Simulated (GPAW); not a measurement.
# Core-hole calculation of the S K edge in CdS (Greenockite, P6_3mc), part 2 of 2

Aim: the near-edge shape at the S K edge of CdS (Greenockite, P6_3mc), and what the core hole does to it.

GPAW 26.7.0; X-ray absorption from dipole matrix elements to empty bands, plane-wave PAW PBE.

So far. Step 7 (Excitation energy, S atom 3): The total-energy difference is 2466.56 eV.

The database entry behind the starting cell differs from later determinations by our own check (about 0.35 % long), so it need not match the best structure at ambient conditions.

## 8. Cell without a hole, the energy reference

The cell and mesh change for the next run, so it gets a reference energy of its own.

scf.py

```python
import numpy as np
from ase import Atoms
from ase.parallel import parprint, paropen
from gpaw import GPAW, PW, FermiDirac, Mixer, MixerDif, setup_paths
from gpaw.test import gen
setup_paths.insert(0, '.')
gen('S', name='nch1s', xcname='PBE', corehole=(1, 0, 0), write_xml=True)
from gpaw.mpi import world
world.barrier()

atoms = Atoms('Cd2S2',
    cell=[[2.075, -3.59400543, 0],
     [-2.075, -3.59400543, 0],
     [0, 0, -6.737]],
    scaled_positions=[[0.33333333, 0.33333333, 0.5],
     [0.66666667, 0.66666667, 0],
     [0.33333333, 0.33333333, 0.125],
     [0.66666667, 0.66666667, 0.625]],
    pbc=True)
atoms.calc = calc = GPAW(legacy_gpaw=True, mode=PW(430), xc='PBE', setups={2: 'nch1s'},
    kpts={'size': (4, 4, 2), 'gamma': True}, occupations=FermiDirac(0.02),
    charge=0, mixer=Mixer(0.1, 5, 50), maxiter=150,
    convergence={'density': 0.0001}, txt='scf.txt')
energy = atoms.get_potential_energy() + calc.get_reference_energy()
ef = calc.get_fermi_level()
out = dict(energy=energy, fermi=ef, forces=atoms.get_forces().tolist())
parprint(f'all-electron energy {energy:.4f} eV, Fermi level {ef:.4f} eV')
ev = np.array([[calc.get_eigenvalues(k, s) for k in range(len(calc.get_ibz_k_points()))] for s in range(calc.get_number_of_spins())])
out['homo'], out['lumo'], out['counts'] = ev[ev < ef].max(), ev[ev > ef].min(), sorted(set((ev < ef).sum((0, 2)).tolist()))
out['filled'] = (ev[:, 0] < ef).sum(1).tolist()
import json
with paropen('out.json', 'w') as f:
    json.dump(out, f)
```

The run is started by

```bash
$ OMP_NUM_THREADS=1 mpirun -n 4 gpaw python scf.py
```

It took 5.3 s on 4 MPI ranks of Arm Neoverse V2, shared host; peak memory 0.18 GiB.

## 9. Spectrum with FCH, S atom 3

A smaller cell brings the holes closer; here they are 4.2 Å apart.

Changed against the first core-hole run: supercell atoms from 12 to 4; the field's mesh follows (3×3×3 to 4×4×2).

xas.py

```python
import numpy as np
from ase import Atoms
from ase.parallel import parprint, paropen
from gpaw import GPAW, PW, FermiDirac, Mixer, MixerDif, setup_paths
from gpaw.test import gen
setup_paths.insert(0, '.')
gen('S', name='fch1s', xcname='PBE', corehole=(1, 0, 1), write_xml=True)
from gpaw.mpi import world
world.barrier()

atoms = Atoms('Cd2S2',
    cell=[[2.075, -3.59400543, 0],
     [-2.075, -3.59400543, 0],
     [0, 0, -6.737]],
    scaled_positions=[[0.33333333, 0.33333333, 0.5],
     [0.66666667, 0.66666667, 0],
     [0.33333333, 0.33333333, 0.125],
     [0.66666667, 0.66666667, 0.625]],
    pbc=True)
atoms.calc = calc = GPAW(legacy_gpaw=True, mode=PW(430), xc='PBE', setups={2: 'fch1s'},
    kpts={'size': (4, 4, 2), 'gamma': True}, occupations=FermiDirac(0.02),
    charge=0, mixer=Mixer(0.1, 5, 50), maxiter=150,
    convergence={'density': 0.0001}, txt='scf.txt')
energy = atoms.get_potential_energy() + calc.get_reference_energy()
ef = calc.get_fermi_level()
out = dict(energy=energy, fermi=ef, forces=atoms.get_forces().tolist())
parprint(f'all-electron energy {energy:.4f} eV, Fermi level {ef:.4f} eV')
ev = np.array([[calc.get_eigenvalues(k, s) for k in range(len(calc.get_ibz_k_points()))] for s in range(calc.get_number_of_spins())])
out['homo'], out['lumo'], out['counts'] = ev[ev < ef].max(), ev[ev > ef].min(), sorted(set((ev < ef).sum((0, 2)).tolist()))
out['filled'] = (ev[:, 0] < ef).sum(1).tolist()

from ase.units import Ha
from gpaw.xas import dipole_matrix_elements
nb = int(calc.get_number_of_electrons() / 2) + 63
top, nb = nb, nb + 8 + nb // 12
nscf = calc.fixed_density(kpts={'size': (5, 5, 3), 'gamma': True}, nbands=nb,
    convergence={'bands': top, 'eigenstates': 1e-5}, maxiter=60, txt='nscf.txt')
cell = atoms.cell.array
ops = [cell.T @ U.T @ np.linalg.inv(cell.T) for U in nscf.wfs.kd.symmetry.op_scc]
filled = [18]  # bands filled in the ground state, by spin
E = np.arange(-6, 34, 0.1)
fwhm = np.interp(E, [4, 25], [0.9, 3.5])
Y, X, zero, highest = 0, 0, 1e9, 1e9
for spin in range(nscf.get_number_of_spins()):
    wfs = nscf.wfs
    A = dipole_matrix_elements(wfs.setups[2])
    eps = np.zeros((wfs.kd.nibzkpts, nb))
    d = np.zeros((3, A.shape[1], wfs.kd.nibzkpts, nb), complex)
    for kpt in wfs.kpt_u:
        if kpt.s == spin and 2 in kpt.P_ani:
            eps[kpt.k] = kpt.eps_n * Ha
            d[:, :, kpt.k] = (kpt.weight * wfs.nspins / 2) ** 0.5 * np.inner(A, kpt.P_ani[2])
    world.sum(eps)
    world.sum(d)
    T = np.einsum('amkn,bmkn->abkn', d, d.conj()).real
    T = sum(np.einsum('ai,ijkn,bj->abkn', R, T, R) for R in ops) / len(ops)
    empty = np.ones_like(eps, bool) & (np.arange(nb) >= filled[spin])
    zero, highest = min(zero, eps[empty].min()), min(highest, eps[:, top - 1].min())
    lines = [(eps, T, empty)] if spin == 0 else lines + [(eps, T, empty)]
for eps, T, empty in lines:
    f = np.einsum('aakn->akn', T).reshape(3, -1)
    x = eps.ravel() - zero
    w = np.interp(x, E, fwhm) / 2.35482
    g = np.exp(-0.5 * ((E[:, None] - x) / w) ** 2) / (w * (2 * np.pi) ** 0.5)
    Y = Y + (f * empty.ravel()) @ g.T
    X = X + (f * ~empty.ravel()) @ g.T
out.update(E=E.round(2).tolist(), xas=Y.tolist(), xes=X.tolist(), zero=zero, valid=highest - zero, nk=len(eps), nb=nb)
for i in range(0, len(E), 10):
    parprint(f'{E[i]:7.2f}', *(f'{v:10.3e}' for v in Y[:, i]))
import json
with paropen('out.json', 'w') as f:
    json.dump(out, f)
```

The run is started by

```bash
$ OMP_NUM_THREADS=1 mpirun -n 4 gpaw python xas.py
```

Elapsed: 21 s, on 4 MPI ranks; peak memory 0.24 GiB.

These settings depart from the first run's and aren't meant as converged.

The scaled spectrum changes by 18 % r.m.s. Another feature, at 4.9 eV (1.90), becomes the highest below 16 eV; the one at 2.7 eV (2.23) is now at 2.6 eV (1.86).

```
E (eV)  first run  this run
  -2.0       0.00      0.00
  -0.5       0.00      0.00
   1.0       0.18      0.29
   2.5       2.06      1.85
   4.0       1.71      1.08
   5.5       1.42      1.48
   7.0       1.18      1.62
   8.5       0.75      0.80
  10.0       0.56      0.51
  11.5       0.66      0.63
  13.0       1.22      1.12
  14.5       1.19      1.25
  16.0       0.97      1.01
  17.5       0.80      0.89
  19.0       0.69      0.68
  20.5       0.75      0.66
  22.0       0.98      0.94
  23.5       1.17      1.16
  25.0       1.25      1.22
  26.5       1.19      1.15
  28.0       1.08      1.06
  29.5       1.09      1.08
  31.0       1.10      1.13
```

## 10. With and without the hole

Both curves are counted from their own zero, so only the shift of weight within the empty states shows.

```
E (eV)  no hole   FCH
  -2.0     0.00  0.00
  -1.0     0.00  0.00
   0.0     0.00  0.00
   1.0     0.13  0.18
   2.0     0.68  1.01
   3.0     1.43  2.06
   4.0     1.68  1.71
   5.0     1.45  1.40
   6.0     1.90  1.72
   7.0     1.64  1.18
   8.0     1.01  0.68
   9.0     0.94  0.77
  10.0     0.60  0.56
  11.0     0.48  0.57
  12.0     0.68  0.81
  13.0     1.18  1.22
  14.0     1.26  1.28
  15.0     1.02  1.11
  16.0     0.91  0.97
  17.0     0.94  0.85
  18.0     0.85  0.76
  19.0     0.67  0.69
  20.0     0.57  0.70
  21.0     0.62  0.82
  22.0     0.75  0.98
  23.0     0.88  1.12
  24.0     1.00  1.21
  25.0     1.11  1.25
  26.0     1.13  1.22
  27.0     1.06  1.15
  28.0     0.97  1.08
  29.0     0.96  1.07
  30.0     1.05  1.10
  31.0     1.11  1.10
  32.0     1.08  1.05
```

With each curve scaled to its own mean, the area from −2 to 6 eV with the hole is 7.3 against 6.4, and the centre of weight from −1 to 20 eV moves by -0.2 eV (first and strongest maxima below 20 eV: 4.4 eV (2.04), 6.4 eV (2.09) and 13.6 eV (1.30) without the hole, 2.7 eV (2.23), 4.3 eV (1.97) and 6.2 eV (1.76) with it); the shape changes all the same, by 21 % r.m.s.

## 11. Outcome

```json
{"absorber and edge": "S K, atom 3 of the ground-state input (counted from 1)", "surroundings": "1 Cd at 2.53 Å and 3 Cd at 2.54 Å (tetrahedral, site symmetry 3m)", "highest intensity below 16 eV": "2.7 eV above the zero, height 2.23", "photon energy of the zero, with the added terms": "2465.4 eV (raw 2482.4 eV; uncertain by a few eV)"}
```

What this shows: The S K edge of atom 3, with 1 Cd at 2.53 Å and 3 Cd at 2.54 Å (tetrahedral, site symmetry 3m), has its highest intensity of the first 16 eV at 2.7 eV above the zero, near 2468 eV in photon energy (uncertain by a few eV), 2.2 times the mean level of the first 20 eV (Gaussian full width 0.9 eV up to 4 eV, rising linearly to 3.5 eV at 25 eV). With each curve scaled to its own mean, the area from −2 to 6 eV with the hole is 7.3 against 6.4, and the centre of weight from −1 to 20 eV moves by -0.2 eV (first and strongest maxima below 20 eV: 4.4 eV (2.04), 6.4 eV (2.09) and 13.6 eV (1.30) without the hole, 2.7 eV (2.23), 4.3 eV (1.97) and 6.2 eV (1.76) with it); the shape changes all the same, by 21 % r.m.s. The neutral-cell energy lies +1.3 eV from the charged-cell zero, a gap made of the charged-cell error and of where the added electron settles. The neutral-cell energy with a spin-polarised hole lies +1.1 eV from the charged-cell zero, a gap made of the charged-cell error and of where the added electron settles. A cell with holes 4.2 Å apart changes the curve by 18 % r.m.s. (18 % after the best shift). At the S K edge of atom 3 polarisation matters most near 6.4 eV, where the curves differ by 0.6 on this scale. The mesh is coarse (0.35 Å⁻¹ between points), so small maxima may be mesh ripples. The structure is a published determination, not relaxed.

[Logs are printed without paths, hosts, clocks, repeated set-up lines and the standing remarks that a program may print on its own settings, such as how far it seeks lower states.]

[Hosts, paths, dates, database ids (printed as entryN), source tags and the programs' standing remarks are cut or masked in the printed files.]

[Lists of maxima count a maximum above −3 eV only where it reaches 4 % of the highest in the window and stands out from its surroundings by 2 % of it (1.5 % where it reaches 55 %); shoulders and weaker maxima are passed over, and of the rest the first, up to two pre-edge ones and the few strongest are named.]
